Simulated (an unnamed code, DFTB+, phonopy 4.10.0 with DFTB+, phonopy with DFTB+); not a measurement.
# SnS (F-43m): phonons

Wanted: phonons of SnS (F-43m) from tight binding beside DFT.

Calculated with the unnamed code; DFT PBEsol, scalar-relativistic, plane waves, PAW (first level).

Most raw output is cut from this account.

### 1. The structure

Symmetry: F-43m, No. 216, cubic system. The conventional cell has a = 6.530 Å, b = 6.530 Å, c = 6.530 Å, α = 90.00°, β = 90.00°, γ = 90.00°. Nearest to Sn lie 4 S at 2.83 Å. Nearest to S lie 4 Sn at 2.83 Å. Farther neighbours and most contacts between anions are not listed.

### 2. A first look

A cheap run with smearing and empty bands tells whether the crystal has a gap, which sets the smearing width and the k meshes later on.

File input.yaml:

```yaml
crystal:
  lattice:
    - [-3.265142, 0.0, 3.265142]
    - [0.0, 3.265142, 3.265142]
    - [-3.265142, 3.265142, 0.0]
  atoms:
    - { symbol: Sn, position: [0.0, 0.0, 0.0] }
    - { symbol: S, position: [0.75, 0.75, 0.75] }
kpoints:
  mp_grid: { grid: [6, 6, 6] }
hamiltonian:
  xc: pbesol
scf:
  occupations: { method: gaussian, width: 0.1 }
output:
  forces: true
  stress: true
  eigenvalues: true
```

Started as:

```sh
dft run input.yaml --threads 2 --pin off --max-ram 5120MiB --backend cpu --events-out ev --progress --plain --runs-dir out
```

Elapsed: 0.75 s, on 2 threads of Intel Xeon Platinum 8488C (Sapphire Rapids), shared host; peak memory 0.37 GiB.

Worked out from the results:

- pressure: -1.782 GPa
- volume per atom: 34.81 Å³
- gap on the k-mesh: 0.2370 eV

A gap of 0.24 eV on this mesh is too small to trust, so smearing is kept; the start stands at -1.8 GPa.

### 3. Relaxing the cell and atoms

Harmonic phonons need atoms free of forces, and the cell at zero pressure is wanted, so the reference level first brings cell and atoms to rest.

input.yaml, the sections that differ from step 2:

```yaml
kpoints:
  mp_grid: { grid: [8, 8, 8] }
scf:
  occupations: { method: gaussian, width: 0.01 }
relax:
  adjacent_minimum: "off"
  f_tol: 0.005
  max_steps: 80
  cell: { stress_tol: 0.05 }
# crystal, hamiltonian, output: as in step 2
```

Elapsed: 7 s, on 2 threads; peak memory 0.44 GiB; 14 s of CPU time.

Relaxation path:

```tsv
step	energy less that of the first step (eV)	largest force component (eV/Å)	pressure (GPa)	volume (Å³)
1	0.0000	0.0000	-1.76	69.62
2	-0.0204	0.0000	0.39	65.32
3	-0.0212	0.0000	-0.02	66.06
4*	-0.0208	0.0000	-0.02	66.06
```

Relaxation steps marked * repeat the geometry before them on a plane-wave basis chosen anew for their cell, so energy and pressure can jump there.

Forces are held to the 24 operations that the run works with; a distortion that breaks them can't arise in this run.

```tsv
conventional cell, symmetrised	before	after	change
a (Å)	6.530	6.417	-1.7 %
b (Å)	6.530	6.417	-1.7 %
c (Å)	6.530	6.417	-1.7 %
volume (Å³/atom)	34.81	33.03	-5.1 %
```

The relaxed structure:

```cif
data_structure
_symmetry_space_group_name_H-M 'P 1'
_symmetry_Int_Tables_number 1
_cell_length_a 4.5375
_cell_length_b 4.5375
_cell_length_c 4.5375
_cell_angle_alpha 60.000
_cell_angle_beta 60.000
_cell_angle_gamma 60.000
_cell_volume 66.06
loop_
_atom_site_label
_atom_site_type_symbol
_atom_site_fract_x
_atom_site_fract_y
_atom_site_fract_z
_atom_site_occupancy
Sn1 Sn 0.00000 0.00000 0.00000 1
S2 S 0.75000 0.75000 0.75000 1
```

Worked out from the results:

- pressure: -0.02445 GPa
- volume per atom: 33.03 Å³
- gap on the k-mesh: 0 eV

### 4. Relaxation

The relaxed cell has no gap, so the search is taken up again with smearing on a denser mesh.

File input.yaml:

```yaml
crystal:
  lattice:
    - [-3.2085059308, 0.0, 3.2085059308]
    - [0.0, 3.2085059308, 3.2085059308]
    - [-3.2085059308, 3.2085059308, 0.0]
  atoms:
    - { symbol: Sn, position: [0.0, 0.0, 0.0] }
    - { symbol: S, position: [0.75, 0.75, 0.75] }
kpoints:
  mp_grid: { grid: [10, 10, 10] }
hamiltonian:
  xc: pbesol
scf:
  occupations: { method: gaussian, width: 0.1 }
output:
  forces: true
  stress: true
  eigenvalues: true
  write_density: true
  write_potential: true
  elf: true
  volumetric_format: npy
relax:
  adjacent_minimum: "off"
  f_tol: 0.005
  max_steps: 80
  cell: { stress_tol: 0.05 }
```

Wall time 3.9 s (2 threads); peak memory 0.45 GiB.

Little changed from the start: no atom moved by 0.005 Å and no cell edge by 0.1 %.

Numbers from this step:

```
pressure : 0.001326 GPa
```

### 5. Tight relaxation

Linear response wants forces and stress near zero, so the relaxation is tightened. Mesh or smearing change with it, which can move the cell a little.

input.yaml, the sections that differ from step 4:

```yaml
kpoints:
  mp_grid: { grid: [12, 12, 12] }
scf:
  occupations: { method: methfessel_paxton, width: 0.15 }
relax:
  adjacent_minimum: "off"
  f_tol: 0.001
  max_steps: 60
  cell: { stress_tol: 0.01 }
# crystal, hamiltonian, output: as in step 4
```

It took 16 s on 2 threads; peak memory 0.48 GiB.

Little changed from the start: no atom moved by 0.005 Å and no cell edge by 0.1 %.

Numbers from this step:

```
pressure        : 7.29e-6 GPa
volume per atom : 33.06 Å³
```

The pressure is down to 7.3e-6 GPa, small enough for phonons.

### 6. Linear response in the unnamed code

Linear response needs no supercell and no finite shift, so it serves as the reference.

File input.yaml:

```yaml
crystal:
  lattice:
    - [-3.2095555966, 0.0, 3.2095555966]
    - [0.0, 3.2095555966, 3.2095555966]
    - [-3.2095555966, 3.2095555966, 0.0]
  atoms:
    - { symbol: Sn, position: [0.0, 0.0, 0.0] }
    - { symbol: S, position: [0.75, 0.75, 0.75] }
kpoints:
  mp_grid: { grid: [12, 12, 12] }
hamiltonian:
  xc: pbesol
scf:
  occupations: { method: methfessel_paxton, width: 0.15 }
output:
  eigenvalues: true
phonons:
  method: dfpt
  qmesh: [3, 3, 3]
  temperatures: { t_max: 1000, t_step: 50 }
  qpath:
    path:
      - [[0.0, 0.0, 0.0], [0.0, 0.5, 0.5], [0.0, 0.625, 0.375]]
      - [[-0.375, 0.375, 0.0], [0.0, 0.0, 0.0], [0.0, 0.5, 0.0], [-0.25, 0.5, 0.25], [0.0, 0.5, 0.5]]
    npoints: 12
```

The job ended after 3.2 min (2 threads; peak memory 2.1 GiB).

Numbers from this step:

* sum-rule residual before enforcement: 1.13e-4 eV/Å²
* lowest frequency on the path: -137.0 cm⁻¹
* share of modes beyond 3i cm⁻¹ on the dense interpolated mesh: 0.3324
* highest optical zone-centre mode (no LO-TO term): 152.3 cm⁻¹
* lowest optical zone-centre mode: 152.3 cm⁻¹
* lowest mode on the q mesh (acoustic ones at the zone centre apart): -99.22 cm⁻¹

Frequencies (cm⁻¹) at each irreducible wavevector; negative means imaginary. Frequencies by wavevector:

```tsv
q (fractions)	star	mode 1	mode 2	mode 3	mode 4	mode 5	mode 6
0 0 0	1	0	0	0	152.3	152.3	152.3
0 0 0.3333	8	-28.98	-28.98	74.77	138	138	186.2
0 0.3333 0.3333	6	-99.22	-99.22	90.2	90.2	94.5	198
0 0.3333 -0.3333	12	-98.41	-63.32	85.28	100.9	114.1	184.8
```

No LO-TO term; unit eigenvectors of the mass-weighted matrix. Modes at Γ, with each element's share of the kinetic energy:

```tsv
mode	frequency (cm⁻¹)	symmetry	Sn %	S %
1	0.0	T2	79	21
2	0.0	T2	79	21
3	0.0	T2	79	21
4	152.3	T2	21	79
5	152.3	T2	21	79
6	152.3	T2	21	79
```

Displacements in mode 5 (152.3 cm⁻¹), the largest set to 1:
```
Sn1  0.00 -0.27 -0.15
S2   0.00  1.00  0.56
```

The lowest mode on the 3×3×3 mesh, acoustic ones at Γ apart, is imaginary, 99i cm⁻¹.

### 7. Displaced cells, DFTB+ GFN1-xTB

Moving one atom of a 3×3×3 supercell by 0.02 Å and reading all forces gives a row of force constants; symmetry keeps the number of cells small. Extended tight binding keeps a minimal basis and fitted matrix elements, to save cost against DFT; its parameters were fitted to molecules.

This step: GFN1-xTB tight binding, periodic (DFTB+ 25.1).

File forces.py:

```python
import os
import numpy as np
from ase.io import read, write
from ase.units import Rydberg
from ase.calculators.dftb import Dftb
from glob import glob

def calculator(label):
    return Dftb(label=label, directory=label, kpts={'size': (4, 4, 4), 'gamma': True}, Hamiltonian_='xTB', Hamiltonian_Method='GFN1-xTB', Hamiltonian_SCCTolerance=1e-8, Hamiltonian_MaxSCCIterations=200, Hamiltonian_Filling='Fermi { Temperature [K] = 1160 }', Hamiltonian_Mixer='Broyden { MixingParameter = 0.1 }')

forces = []
for name in sorted(glob('POSCAR-*')):
    atoms = read(name, format='vasp')
    atoms.calc = calculator(name.replace('POSCAR', 'disp'))
    forces.append(atoms.get_forces())
    print(name, 'energy', round(atoms.get_potential_energy(), 6), 'eV  largest force', round(float(abs(forces[-1]).max()), 5), 'eV/A', flush=True)
np.save('forces.npy', np.array(forces))
```

File POSCAR:

```
Sn S 
 1.0000000000000000
    -3.2095555965586069   -0.0000000000000000    3.2095555965586069
     0.0000000000000000    3.2095555965586069    3.2095555965586069
    -3.2095555965586069    3.2095555965586069   -0.0000000000000000
 Sn  S  
   1   1
Direct
  0.0000000000000000 -0.0000000000000000  0.0000000000000000
  0.7499999999999999  0.7499999999999999  0.7499999999999999
```

File displace.py:

```python
import phonopy
from phonopy.interface.calculator import read_crystal_structure, write_supercells_with_displacements
cell, info = read_crystal_structure('POSCAR', interface_mode='vasp')
ph = phonopy.Phonopy(cell, supercell_matrix=[3, 3, 3], primitive_matrix='P')
ph.generate_displacements(distance=0.02)
write_supercells_with_displacements('vasp', ph.supercell, ph.supercells_with_displacements)
ph.save('phonopy_disp.yaml')
print(len(ph.supercells_with_displacements), 'displaced supercells of', len(ph.supercell), 'atoms')
```

Started as:

```sh
python displace.py
OMP_NUM_THREADS=2 python forces.py
```

The largest force components lie between 0.055 and 0.074 eV/Å.

### 8. Force constants by phonopy, DFTB+ GFN1-xTB

Forces over shifts give the constants, symmetry fills in the rest, and the drift of the forces is removed so that the acoustic modes vanish at Γ. Only wavevectors that fit the supercell are exact.

File phonons.py:

```python
import numpy as np
import phonopy

ph = phonopy.load('phonopy_disp.yaml', produce_fc=False, is_nac=False)
f = np.load('forces.npy')
ph.forces = f - f.mean(axis=1, keepdims=True)
ph.produce_force_constants()
ph.symmetrize_force_constants()
ph.run_mesh([3, 3, 3], is_gamma_center=True)
m = ph.get_mesh_dict()
for q, w, x in zip(m['qpoints'], m['weights'], m['frequencies']):
    print('q', np.round(q, 4), 'weight', w, 'THz', np.round(x, 3))
ph.run_mesh([15, 15, 15], is_gamma_center=True)
ph.run_thermal_properties(temperatures=[100, 300], cutoff_frequency=0.05)
for t, F, S, C in zip(*ph.thermal_properties.thermal_properties):
    print(f'T {t:.0f} K  F {F:.3f} kJ/mol  S {S:.3f} J/K/mol  Cv {C:.3f} J/K/mol')
```

Started as:

```sh
python phonons.py
```

Worked out from the results:

- share of modes beyond 3i cm⁻¹ on the dense interpolated mesh: 0.0486
- lowest frequency on the path: -29.44 cm⁻¹
- highest optical zone-centre mode (no LO-TO term): 196.4 cm⁻¹
- lowest optical zone-centre mode: 196.4 cm⁻¹
- lowest mode on the q mesh (acoustic ones at the zone centre apart): 28.28 cm⁻¹

No LO-TO term; unit eigenvectors of the mass-weighted matrix. Modes at Γ, with each element's share of the kinetic energy:

```tsv
mode	frequency (cm⁻¹)	symmetry	Sn %	S %
1	0.0	T2	79	21
2	0.0	T2	79	21
3	0.0	T2	79	21
4	196.4	T2	21	79
5	196.4	T2	21	79
6	196.4	T2	21	79
```

Frequencies (cm⁻¹) at each irreducible wavevector; negative means imaginary. Frequencies by wavevector:

```tsv
q (fractions)	star	mode 1	mode 2	mode 3	mode 4	mode 5	mode 6
0 0 0	1	0	0	0	196.4	196.4	196.4
0.3333 0 0	8	30.47	30.47	103	182.2	182.2	259.4
0.3333 0.3333 0	6	28.28	28.28	113.2	151.9	151.9	270
-0.3333 0.3333 0	12	36.48	44.78	122.6	134.9	156.3	261.3
```

Phonopy, no LO-TO term. Phonon branches along the path, in cm⁻¹:

```tsv
point	branch 1	branch 2	branch 3	branch 4	branch 5	branch 6
Γ	0	0	0	196	196	196
halfway	-17	-17	90	177	177	258
X	47	47	110	110	138	271
halfway	37	50	112	118	137	269
U	29	50	117	135	140	264
jump to K	29	50	117	135	140	264
halfway	-12	12	92	180	190	253
Γ	0	0	0	196	196	196
halfway	8	8	73	190	190	248
L	50	50	138	170	170	260
halfway	45	45	132	145	160	261
W	32	33	127	128	133	264
halfway	41	41	118	118	136	268
X	47	47	110	110	138	271
```

The phonon density of states has structure finer than the step of the table below, so its rows give means over 10 cm⁻¹, whole bins alone (the curve runs from -39 to 290 cm⁻¹). Peaks (cm⁻¹: height): S 39.7: 0.0299, 166.0: 0.0253, 261.2: 0.0778; Sn -20.4: 0.0111, 41.8: 0.0457, 132.8: 0.0497.

Phonopy on the run's constants, 15x15x15 mesh, Gaussian sigma 2.4 cm-1. The phonon density of states by wavenumber; means over each step; values in 1/cm⁻¹/cell:

```tsv
wavenumber (cm⁻¹)	S	Sn
-30	0.00142	0.00406
-20	0.00325	0.00924
-10	0.00229	0.00658
0	8.2e-4	0.00214
10	0.00158	0.00417
20	0.00478	0.0114
30	0.0182	0.0271
40	0.0286	0.0430
50	0.0122	0.0227
60	3.4e-4	0.00143
70	5.1e-4	0.00251
80	5.3e-4	0.00295
90	6.8e-4	0.00418
100	8.5e-4	0.00618
110	0.00215	0.0111
120	0.00777	0.0279
130	0.0104	0.0437
140	0.0134	0.0206
150	0.0155	0.00943
160	0.0196	0.00948
170	0.0230	0.00939
180	0.0180	0.00687
190	0.0167	0.00569
200	0.00446	0.00136
210	5.5e-4	1.4e-4
220	9.1e-4	2.2e-4
230	0.00173	3.9e-4
240	0.00284	5.8e-4
250	0.00675	0.00111
260	0.0551	0.00337
270	0.0248	8.8e-4
280	3.1e-4	9.3e-6
```

The thermal lines of the log leave the imaginary modes out and are not taken as results.

The highest mode goes from 198 cm⁻¹ in the first level to 272 cm⁻¹ in the same cell, which was relaxed with PBEsol and not with GFN1-xTB. The imaginary modes of the first level are gone. Between the solved points the interpolation dips to 29i cm⁻¹, which a larger supercell would have to confirm.

### 9. The two compared: unnamed-code PBEsol and DFTB+ GFN1-xTB

Modes are matched by rank at each shared wavevector, so modes of unlike symmetry can be paired where their order differs.

Worked out from the results:

| Property | Result |
| --- | --- |
| root-mean-square difference | 71.83 cm⁻¹ |
| largest difference | 134.9 cm⁻¹ |
| root-mean-square difference on the path | 80 cm⁻¹ |
| largest difference on the path | 183.9 cm⁻¹ |

The 12 of 21 modes that differ most. Frequencies side by side:

```tsv
q (reciprocal lattice)	mode	unnamed-code PBEsol (cm⁻¹)	DFTB+ GFN1-xTB (cm⁻¹)
0 0 0.3333	1	-28.98	30.47
0 0 0.3333	2	-28.98	30.47
0 0 0.3333	4	138	182.2
0 0 0.3333	6	186.2	259.4
0 0.3333 0.3333	1	-99.22	28.28
0 0.3333 0.3333	2	-99.22	28.28
0 0.3333 0.3333	4	90.2	151.9
0 0.3333 0.3333	5	94.5	151.9
0 0.3333 0.3333	6	198	270
0 0.3333 -0.3333	1	-98.41	36.48
0 0.3333 -0.3333	2	-63.32	44.78
0 0.3333 -0.3333	6	184.8	261.3
```

Lines: unnamed-code PBEsol. The phonon branches at the labelled points (cm⁻¹):

```tsv
point	branch 1	branch 2	branch 3	branch 4	branch 5	branch 6
Γ	0	0	0	152	152	152
halfway	-70	-70	76	115	115	193
X	-137	-137	74	74	114	193
halfway	-131	-124	76	76	115	191
U	-114	-88	81	86	115	187
K	-114	-88	81	86	115	187
halfway	-62	-33	71	127	143	183
Γ	0	0	0	152	152	152
halfway	-33	-33	47	143	143	180
L	9	9	111	133	133	182
halfway	-71	-47	95	108	114	186
W	-110	-90	81	85	116	185
halfway	-124	-116	76	78	115	190
X	-137	-137	74	74	114	193
```

The same for DFTB+ GFN1-xTB:

```tsv
point	branch 1	branch 2	branch 3	branch 4	branch 5	branch 6
Γ	0	0	0	196	196	196
X	47	47	110	110	138	271
U	29	50	117	135	140	264
K	29	50	117	135	140	264
Γ	0	0	0	196	196	196
L	50	50	138	170	170	260
W	32	33	127	128	133	264
X	47	47	110	110	138	271
```

Differences on the mesh leave out the acoustic modes at Γ and count each listed wavevector once.

The largest difference on the solved modes is 134.9 cm⁻¹, 68 % of the first level's highest frequency, between 98i and 36 cm⁻¹ as paired by rank.

### 10. Relaxing the cell, DFTB+ GFN1-xTB

A level has its own equilibrium cell, which is sought here; levels that aren't relaxed below take the first one's cell. 

File relax.py:

```python
import os
import numpy as np
from ase.io import read, write
from ase.units import Rydberg
from ase.calculators.dftb import Dftb
from ase.constraints import FixSymmetry
from ase.optimize import BFGS
from ase.filters import FrechetCellFilter

def calculator(label):
    return Dftb(label=label, directory=label, kpts={'size': (12, 12, 12), 'gamma': True}, Hamiltonian_='xTB', Hamiltonian_Method='GFN1-xTB', Hamiltonian_SCCTolerance=1e-8, Hamiltonian_MaxSCCIterations=200, Hamiltonian_Filling='Fermi { Temperature [K] = 1160 }', Hamiltonian_Mixer='Broyden { MixingParameter = 0.1 }')

atoms = read('POSCAR')
atoms.set_constraint(FixSymmetry(atoms))
atoms.calc = calculator('relax')
opt = BFGS(FrechetCellFilter(atoms), trajectory='relax.traj')
if not opt.run(fmax=0.002, steps=60):
    raise RuntimeError('relaxation not converged')
print('cell', atoms.cell.cellpar().round(4), 'volume per atom', round(atoms.get_volume() / len(atoms), 4))
atoms.set_constraint()
if not os.environ.get('OMPI_COMM_WORLD_RANK', '0').strip('0'):
    write('POSCAR_relaxed', atoms, format='vasp', direct=True, parallel=False)
```

POSCAR is that of step 7.

Started as:

```sh
OMP_NUM_THREADS=2 python relax.py
```

Step by step:

```tsv
step	energy less that of the first step (eV)	volume (Å³)
1	0.0000	66.12
2	-0.0950	63.92
3	-0.1604	57.90
4	-0.1776	59.74
5	-0.1776	59.80
```

```tsv
conventional cell, symmetrised	before	after	change
a (Å)	6.419	6.207	-3.3 %
b (Å)	6.419	6.207	-3.3 %
c (Å)	6.419	6.207	-3.3 %
volume (Å³/atom)	33.06	29.90	-9.6 %
```

Final coordinates:

```xyz
2
Lattice="-3.1037 0.0000 3.1037 0.0000 3.1037 3.1037 -3.1037 3.1037 0.0000" Properties=species:S:1:pos:R:3 pbc="T T T"
Sn    0.0000    0.0000    0.0000
S    -4.6556    4.6556    4.6556
```

Worked out from the results:

| Quantity | Value |
| --- | --- |
| volume per atom | 29.90 Å³ |

Its volume is 9.6 % below that of the first level.

### 11. Displaced cells, DFTB+ GFN1-xTB (own cell)

forces.py is that of step 7.

File POSCAR:

```
Sn S 
 1.0000000000000000
    -3.1037165999999989    0.0000000000000000    3.1037165999999989
     0.0000000000000000    3.1037165999999994    3.1037165999999989
    -3.1037165999999989    3.1037165999999989    0.0000000000000000
 Sn  S  
   1   1
Direct
 -0.0000000000000000  0.0000000000000000 -0.0000000000000000
  0.7500000000000002  0.7500000000000002  0.7499999999999998
```

displace.py is that of step 7.

Started as:

```sh
python displace.py
OMP_NUM_THREADS=2 python forces.py
```

The largest force components lie between 0.086 and 0.11 eV/Å.

### 12. From forces to phonons, DFTB+ GFN1-xTB (own cell)

phonons.py is that of step 8.

Started as:

```sh
python phonons.py
```

Numbers from this step:

```
share of modes beyond 3i cm⁻¹ on the dense interpolated mesh       : 0.0373
lowest frequency on the path                                       : -46.49 cm⁻¹
highest optical zone-centre mode (no LO-TO term)                   : 250.1 cm⁻¹
lowest optical zone-centre mode                                    : 250.1 cm⁻¹
lowest mode on the q mesh (acoustic ones at the zone centre apart) : -46.33 cm⁻¹
```

No LO-TO term; unit eigenvectors of the mass-weighted matrix. The modes at Γ (shares of kinetic energy by element, %):

```tsv
mode	frequency (cm⁻¹)	symmetry	Sn %	S %
1	0.0	T2	79	21
2	0.0	T2	79	21
3	0.0	T2	79	21
4	250.1	T2	21	79
5	250.1	T2	21	79
6	250.1	T2	21	79
```

Frequencies (cm⁻¹) at each irreducible wavevector; negative means imaginary. Frequencies by wavevector:

```tsv
q (fractions)	star	mode 1	mode 2	mode 3	mode 4	mode 5	mode 6
0 0 0	1	0	0	0	250.1	250.1	250.1
0.3333 0 0	8	60.18	60.18	120.6	232.4	232.4	299.2
0.3333 0.3333 0	6	57.61	57.61	140.9	202.2	202.2	309.5
-0.3333 0.3333 0	12	-46.33	73.21	149.8	193.8	206.4	310.2
```

Phonopy, no LO-TO term. The phonon branches at the labelled points (cm⁻¹):

```tsv
point	branch 1	branch 2	branch 3	branch 4	branch 5	branch 6
Γ	0	0	0	250	250	250
halfway	39	39	121	226	226	296
X	75	75	155	166	166	317
halfway	52	76	153	173	173	316
U	-38	76	152	185	192	314
jump to K	-38	76	152	185	192	314
halfway	17	47	124	231	240	291
Γ	0	0	0	250	250	250
halfway	42	42	100	241	241	287
L	79	79	138	221	221	308
halfway	25	72	147	206	211	309
W	23	25	153	188	190	314
halfway	54	56	153	177	179	316
X	75	75	155	166	166	317
```

The phonon density of states has structure finer than the step of the table below, so its rows give means over 20 cm⁻¹, whole bins alone (the curve runs from -56.3 to 336 cm⁻¹). Peaks (cm⁻¹: height): S 69.6: 0.0120, 220.3: 0.0288, 309.3: 0.0539; Sn 72.1: 0.0310, 148.7: 0.0476, 195.6: 0.0115.

Phonopy on the run's constants, 15x15x15 mesh, Gaussian sigma 2.8 cm-1. Table of phonon density of states by wavenumber; means over each step; values in 1/cm⁻¹/cell:

```tsv
wavenumber (cm⁻¹)	S	Sn
-40	0.00199	0.00260
-20	0.00230	0.00342
0	8.6e-4	0.00202
20	0.00483	0.0104
40	0.00683	0.0165
60	0.00959	0.0240
80	0.00436	0.0125
100	3.3e-4	0.00231
120	5.8e-4	0.00580
140	0.00116	0.0266
160	5.7e-4	0.0112
180	0.00821	0.00565
200	0.0201	0.0107
220	0.0256	0.00919
240	0.0146	0.00448
260	0.00165	4.0e-4
280	0.00398	5.8e-4
300	0.0260	0.00145
320	0.0165	2.5e-4
```

The thermal lines of the log leave the imaginary modes out and are not taken as results.

The highest mode goes from 198 cm⁻¹ in the first level to 317 cm⁻¹, in a cell 9.6 % smaller.

(Continued in part 2 of 2.)

[Host names and launcher messages were left out of these logs when they were recorded.]

[Logs are printed without paths, hosts, clocks, repeated set-up lines and the standing remarks that a program may print on its own settings, such as how far it seeks lower states.]

[Hosts, paths, dates, database ids (printed as entryN), source tags and the programs' standing remarks are cut or masked in the printed files.]
